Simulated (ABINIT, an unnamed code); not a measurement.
# BN (P6_3/mmc): one start, several treatments of the self-energy, part 2 of 2

How much does the gap of BN (P6_3/mmc) depend on the approximation to the self-energy?

ABINIT 10.8.3.22 (patched build); PBE and many-body steps on it, plane waves. Known limits of the many-body steps: not at the basis limit; coarse k mesh.

So far. Step 5 (G0W0, Hybertsen-Louie plasmon pole): Against G0W0 in ABINIT (3×3×2 mesh, 31 bands, screening to 114.3 eV, Godby-Needs plasmon pole), the gap moves by +0.049 eV. Step 6 (G0W0, Engel-Farid plasmon pole): Against G0W0 in ABINIT (3×3×2 mesh, 31 bands, screening to 114.3 eV, Godby-Needs plasmon pole), the gap moves by −0.024 eV.

The database entry behind the starting cell differs from later determinations by our own check (about 0.3 % short, minor phase), so it need not match the best structure at ambient conditions.

## Step 7: One-shot COHSEX

This step: one-shot COHSEX on PBE, plane waves, norm-conserving pseudopotentials.

run.abi reads:

```
acell 3*1.0 Angstrom
rprim 
  2.498240000029 -0.000000000007 0.000000000000
  -1.249120000009 2.163539304779 0.000000000000
  0.000000000000 0.000000000000 6.635700000000
ntypat 2
znucl 5 7
natom 4
typat 1 1 2 2
xred 
  0.333333333333 0.666666666667 0.250000000000
  0.666666666667 0.333333333333 0.750000000000
  0.333333333333 0.666666666667 0.750000000000
  0.666666666667 0.333333333333 0.250000000000
pp_dirpath "pseudos"
pseudos "B.upf, N.upf"
ecut 36
ngkpt 3 3 2
nshiftk 1
shiftk 0 0 0
kptopt 1
chksymbreak 0
istwfk *1
occopt 1
irdwfk 1
optdriver 4
nband 31
gwcalctyp 7
ecutsigx 36
symsigma 1
nkptgw 2
kptgw 
  0.3333333333 0.3333333333 0.5000000000
  0.0000000000 0.0000000000 0.0000000000
bdgw 
  7 10
  7 10
ecuteps 4.2
irdscr 1
indata_prefix "in"
outdata_prefix "out"
tmpdata_prefix "tmp"
```

Started as:

```bash
> abinit run.abi > log
```

Numbers of over 12 decimals in the logs are rounded to 6 here.

The program printed:

```text
.Version 10.8.3.22 of ABINIT. v10.8.2 released Aug 2026.

 Symmetries : space group P6_3/m m c (#194); Bravais hP (primitive hexag.)
[... echo of the input left out ...]
== DATASET  1 ==================================================================
-   mpi_nproc: 1, omp_nthreads: -1 (-1 if OMP is not activated)

--- !DatasetInfo
iteration_state: {dtset: 1, }
dimensions: {natom: 4, nkpt: 6, mband: 31, nsppol: 1, nspinor: 1, nspden: 1, mpw: 2505, }
cutoff_energies: {ecut:  36.0, pawecutdg:  -1.0, }
[...]
Band     E0 <VxcDFT>   SigX SigC(E0)      Z dSigC/dE  Sig(E)    E-E0       E
[...]
9   8.146  -8.633  -4.490  -4.316   1.000   0.000  -8.806  -0.173   7.973
       10  13.178 -13.714  -7.123  -5.346   1.000   0.000 -12.469   1.245  14.423

== END DATASET(S) ==============================================================
================================================================================

 -outvars: echo values of variables after computation  --------
           etotal      0.0000000000E+00
            nband          31
             nkpt           6
          spgroup         194
 [... the other variables as echoed above ...]

 Calculation completed.
```

This step gave:

```
quasiparticle gap on the points computed              : 6.891 eV
starting gap on the mesh                              : 4.687 eV
k of the valence top                                  : 0.3333, 0.3333, 0.5
k of the conduction bottom                            : 0.3333, 0.3333, 0.5
least direct quasiparticle gap on the computed points : 6.891 eV
```

Against G0W0 in ABINIT (3×3×2 mesh, 31 bands, screening to 114.3 eV, Godby-Needs plasmon pole), the gap moves by +0.937 eV.

## Step 8: One-shot Hartree-Fock

This step: one-shot Hartree-Fock on PBE, plane waves, norm-conserving pseudopotentials.

run.abi: that of step 7 with these lines changed.

```diff
@@ -26,4 +26,4 @@
 optdriver 4
-nband 31
-gwcalctyp 7
+nband 12
+gwcalctyp 5
 ecutsigx 36
@@ -37,4 +37,4 @@
   7 10
-ecuteps 4.2
-irdscr 1
+ixc_sigma 40
+fftgw 31
 indata_prefix "in"
```

Started as:

```bash
> abinit run.abi > log
```

The program printed:

```text
.Version 10.8.3.22 of ABINIT. v10.8.2 released Aug 2026.

 Symmetries : space group P6_3/m m c (#194); Bravais hP (primitive hexag.)
[... echo of the input left out ...]
== DATASET  1 ==================================================================
-   mpi_nproc: 1, omp_nthreads: -1 (-1 if OMP is not activated)

--- !DatasetInfo
iteration_state: {dtset: 1, }
dimensions: {natom: 4, nkpt: 6, mband: 12, nsppol: 1, nspinor: 1, nspden: 1, mpw: 2505, }
cutoff_energies: {ecut:  36.0, pawecutdg:  -1.0, }
[...]
Band     E0 <VxcDFT>   SigX SigC(E0)      Z dSigC/dE  Sig(E)    E-E0       E
[...]
9   8.146  -8.633  -4.490   0.000   1.000   0.000  -4.490   4.143  12.289
       10  13.178 -13.714  -7.123   0.000   1.000   0.000  -7.123   6.592  19.770

== END DATASET(S) ==============================================================
================================================================================

 -outvars: echo values of variables after computation  --------
           etotal      0.0000000000E+00
            nband          12
             nkpt           6
          spgroup         194
 [... the other variables as echoed above ...]

 Calculation completed.
```

Numbers from this step:

- quasiparticle gap on the points computed: 12.23 eV
- starting gap on the mesh: 4.687 eV
- k of the valence top: 0.3333, 0.3333, 0.5
- k of the conduction bottom: 0, 0, 0
- least direct quasiparticle gap on the computed points: 13.04 eV

Against G0W0 in ABINIT (3×3×2 mesh, 31 bands, screening to 114.3 eV, Godby-Needs plasmon pole), the gap moves by +6.281 eV.

## Step 9: Screening, 3×3×2 mesh, 31 bands, screening to 114.3 eV

This step: RPA screening on PBE, plane waves, norm-conserving pseudopotentials.

run.abi: that of step 8 with these lines changed.

```diff
@@ -25,16 +25,14 @@
 irdwfk 1
-optdriver 4
-nband 12
-gwcalctyp 5
-ecutsigx 36
-symsigma 1
-nkptgw 2
-kptgw 
-  0.3333333333 0.3333333333 0.5000000000
-  0.0000000000 0.0000000000 0.0000000000
-bdgw 
-  7 10
-  7 10
-ixc_sigma 40
-fftgw 31
+optdriver 3
+nband 31
+ecuteps 4.2
+inclvkb 2
+awtr 1
+symchi 1
+gwcalctyp 2
+nfreqre 16
+freqremax 40 eV
+nfreqim 8
+spmeth 1
+nomegasf 120
 indata_prefix "in"
```

Started as:

```bash
> abinit run.abi > log
```

The program printed:

```text
.Version 10.8.3.22 of ABINIT. v10.8.2 released Aug 2026.

 Symmetries : space group P6_3/m m c (#194); Bravais hP (primitive hexag.)
[... echo of the input left out ...]
== DATASET  1 ==================================================================
-   mpi_nproc: 1, omp_nthreads: -1 (-1 if OMP is not activated)

--- !DatasetInfo
iteration_state: {dtset: 1, }
dimensions: {natom: 4, nkpt: 6, mband: 31, nsppol: 1, nspinor: 1, nspden: 1, mpw: 2505, }
cutoff_energies: {ecut:  36.0, pawecutdg:  -1.0, }
electrons: {nelect:   1.60000000E+01, charge:   0.00000000E+00, occopt:   1.00000000E+00, tsmear:   1.00000000E-02, }

 SCREENING: Calculation of the susceptibility and dielectric matrices

 Based on a program developped by R.W. Godby, V. Olevano, G. Onida, and L. Reining.
 Incorporated in ABINIT by V. Olevano, G.-M. Rignanese, and M. Torrent.
.Using double precision arithmetic ; gwpc =  8

[... cell and pseudopotentials left out ...]
--------------------------------------------------------------------------------

 ==== K-mesh for the wavefunctions ====
 Number of points in the irreducible wedge :     6
[... list of points left out ...]
 Together with 24 symmetry operations and time-reversal symmetry
 yields    18 points in the full Brillouin Zone.

 ==== Q-mesh for the screening function ====
 Number of points in the irreducible wedge :     6
[... list of points left out ...]
 Together with 24 symmetry operations and time-reversal symmetry
 yields    18 points in the full Brillouin Zone.

 setmesh: FFT mesh size selected  =    18x   18x   48
          total number of points  =        15552

 vcoul_init : cutoff-mode = AUXILIARY_FUNCTION
 q-points for optical limit:   1
     1)      0.000010    0.000020    0.000030

- screening: taking advantage of time-reversal symmetry
- Maximum band index for partially occupied states nbvw = 8
- Remaining bands to be divided among processors   nbcw = 23
- Number of bands treated by each node ~23

 Number of electrons calculated from density =   16.0000; Expected =   16.0000
 average of density, n =  0.066106
 r_s =    1.5342
 omega_plasma =   24.8013 [eV]

 calculating chi0 at frequencies [eV] :
  1    0.000000E+00    0.000000E+00
  2    2.666667E+00    0.000000E+00
  3    5.333333E+00    0.000000E+00
[...]
23    0.000000E+00    6.316459E+01
 24    0.000000E+00    8.893644E+01

--------------------------------------------------------------------------------
  q-point number  1        q = ( 0.000000, 0.000000, 0.000000) [r.l.u.]
--------------------------------------------------------------------------------
[... chi0 elements left out ...]
  [... further frequencies ...]

 No. of calculated frequencies >  15, stop printing
 For q-point:  0.000010 0.000020 0.000030
  dielectric constant =   4.7582
  dielectric constant without local fields =   5.0738

  Average fulfillment of the sum rule on Im[epsilon] for q-point    1 :     53.10  [%]
[... wings left out ...]
  q-point number  2        q = ( 0.333333, 0.000000, 0.000000) [r.l.u.]
--------------------------------------------------------------------------------
[... chi0 elements left out ...]
  [... further frequencies ...]

 No. of calculated frequencies >  15, stop printing
  Average fulfillment of the sum rule on Im[epsilon] for q-point    2 :     55.89  [%]

 [... 4 further q-points ...]
```

Numbers from this step:

```yaml
eps_infinity_with_local_fields_on_this_mesh_along_the_program_s_q_direction: 4.758
the_same_without_local_fields: 5.074
plasma_frequency: 24.80 eV
plane_waves_in_the_screening_matrix: 95
```

## Step 10: G0W0, contour deformation

This step: G0W0 on PBE, plane waves, norm-conserving pseudopotentials.

run.abi: that of step 9 with these lines changed.

```diff
@@ -25,14 +25,16 @@
 irdwfk 1
-optdriver 3
+optdriver 4
 nband 31
+gwcalctyp 2
+ecutsigx 36
+symsigma 1
+nkptgw 2
+kptgw 
+  0.3333333333 0.3333333333 0.5000000000
+  0.0000000000 0.0000000000 0.0000000000
+bdgw 
+  7 10
+  7 10
 ecuteps 4.2
-inclvkb 2
-awtr 1
-symchi 1
-gwcalctyp 2
-nfreqre 16
-freqremax 40 eV
-nfreqim 8
-spmeth 1
-nomegasf 120
+irdscr 1
 indata_prefix "in"
```

Started as:

```bash
> abinit run.abi > log
```

The program printed:

```text
.Version 10.8.3.22 of ABINIT. v10.8.2 released Aug 2026.

 Symmetries : space group P6_3/m m c (#194); Bravais hP (primitive hexag.)
[... echo of the input left out ...]
== DATASET  1 ==================================================================
-   mpi_nproc: 1, omp_nthreads: -1 (-1 if OMP is not activated)

--- !DatasetInfo
iteration_state: {dtset: 1, }
dimensions: {natom: 4, nkpt: 6, mband: 31, nsppol: 1, nspinor: 1, nspden: 1, mpw: 2505, }
cutoff_energies: {ecut:  36.0, pawecutdg:  -1.0, }
[...]
Band     E0 <VxcDFT>   SigX SigC(E0)      Z dSigC/dE  Sig(E)    E-E0       E
[...]
10  13.178 -13.714  -7.123  -3.919   0.851  -0.175 -11.439   2.275  15.453
       10   0.000   0.000   0.000   0.001   0.000   0.000   0.001   0.001   0.001

== END DATASET(S) ==============================================================
================================================================================

 -outvars: echo values of variables after computation  --------
           etotal      0.0000000000E+00
            nband          31
             nkpt           6
          spgroup         194
 [... the other variables as echoed above ...]

 Calculation completed.
```

Numbers from this step:

| Property | Result |
| --- | --- |
| G0W0 gap on the points computed | 6.003 eV |
| starting gap on the mesh | 4.687 eV |
| k of the valence top | 0.3333, 0.3333, 0.5 |
| k of the conduction bottom | 0, 0, 0 |
| least direct G0W0 gap on the computed points | 6.27 eV |

Against G0W0 in ABINIT (3×3×2 mesh, 31 bands, screening to 114.3 eV, Godby-Needs plasmon pole), the gap moves by +0.049 eV.

## Step 11: The runs together

| run | mesh | bands | screening cutoff (eV) | DFT gap (eV) | gap on the mesh (eV) | direct (eV) | ε∞ used |
| --- | --- | --- | --- | --- | --- | --- | --- |
| G0W0, Godby-Needs plasmon pole | 3×3×2 | 31 | 114.3 | 4.687 | 5.954 | 6.270 | 4.75 |
| G0W0, Hybertsen-Louie plasmon pole | 3×3×2 | 31 | 114.3 | 4.687 | 6.003 | 6.487 | 4.75 |
| G0W0, Engel-Farid plasmon pole | 3×3×2 | 31 | 114.3 | 4.687 | 5.930 | 6.272 | 4.75 |
| one-shot COHSEX | 3×3×2 | 31 | 114.3 | 4.687 | 6.891 | 6.891 | 4.75 |
| one-shot Hartree-Fock | 3×3×2 | - | - | 4.687 | 12.235 | 13.042 | - |
| G0W0, contour deformation | 3×3×2 | 31 | 114.3 | 4.687 | 6.003 | 6.270 | 4.76 |

## Step 12: Outcome

- G0W0, Godby-Needs plasmon pole: 5.954 eV
- G0W0, Hybertsen-Louie plasmon pole: 6.003 eV
- G0W0, Engel-Farid plasmon pole: 5.930 eV
- one-shot COHSEX: 6.891 eV
- one-shot Hartree-Fock: 12.235 eV
- G0W0, contour deformation: 6.003 eV
- known limits: not at the basis limit; coarse k mesh

In words: G0W0, Hybertsen-Louie plasmon pole: +0.049 eV against G0W0, Godby-Needs plasmon pole. G0W0, Engel-Farid plasmon pole: −0.024 eV against G0W0, Godby-Needs plasmon pole. One-shot COHSEX: +0.937 eV against G0W0, Godby-Needs plasmon pole. One-shot Hartree-Fock: +6.281 eV against G0W0, Godby-Needs plasmon pole. G0W0, contour deformation: +0.049 eV against G0W0, Godby-Needs plasmon pole. Bare exchange alone opens the gap to 12.23 eV; against G0W0, correlation takes back 6.28 eV. Static COHSEX lies above G0W0: it lacks the factor Z and overstates the Coulomb hole of the filled states. Bands and cutoff are finite, so the gap is not at the basis limit. The miss can reach some tenths of an eV and take either sign; the mesh is an error of its own. In the G0W0 runs levels were corrected at 2 k points alone, so a gap called «on the mesh» is the least over those, and an edge elsewhere would be missed. A denser mesh or path gives a starting gap of 4.30 eV: the GW mesh misses a band edge, so its gaps are not the fundamental one. The 3×3×2 mesh is coarse for this cell, which bears on the long-range parts of exchange and screening.

[Paths, hosts, dates, memory and timing lines, banners, echoed tables and standing remarks are left out of the program output.]

[Logs are printed without paths, hosts, clocks, repeated set-up lines and the standing remarks that a program may print on its own settings, such as how far it seeks lower states.]

[Runs of the session that timed out or met a known fault of the program may be left out.]

[Hosts, paths, dates, database ids (printed as entryN), source tags and the programs' standing remarks are cut or masked in the printed files.]

[G0W0 gaps are taken among the corrected bands and points alone; a level outside them can change the order at an edge.]

[Where the unnamed code stands beside ABINIT at settings called matched, ABINIT's density can come from a denser mesh and the files from another edition; pairs whose starting gaps differed by over 0.03 eV were left out, so agreement reads better than it is.]
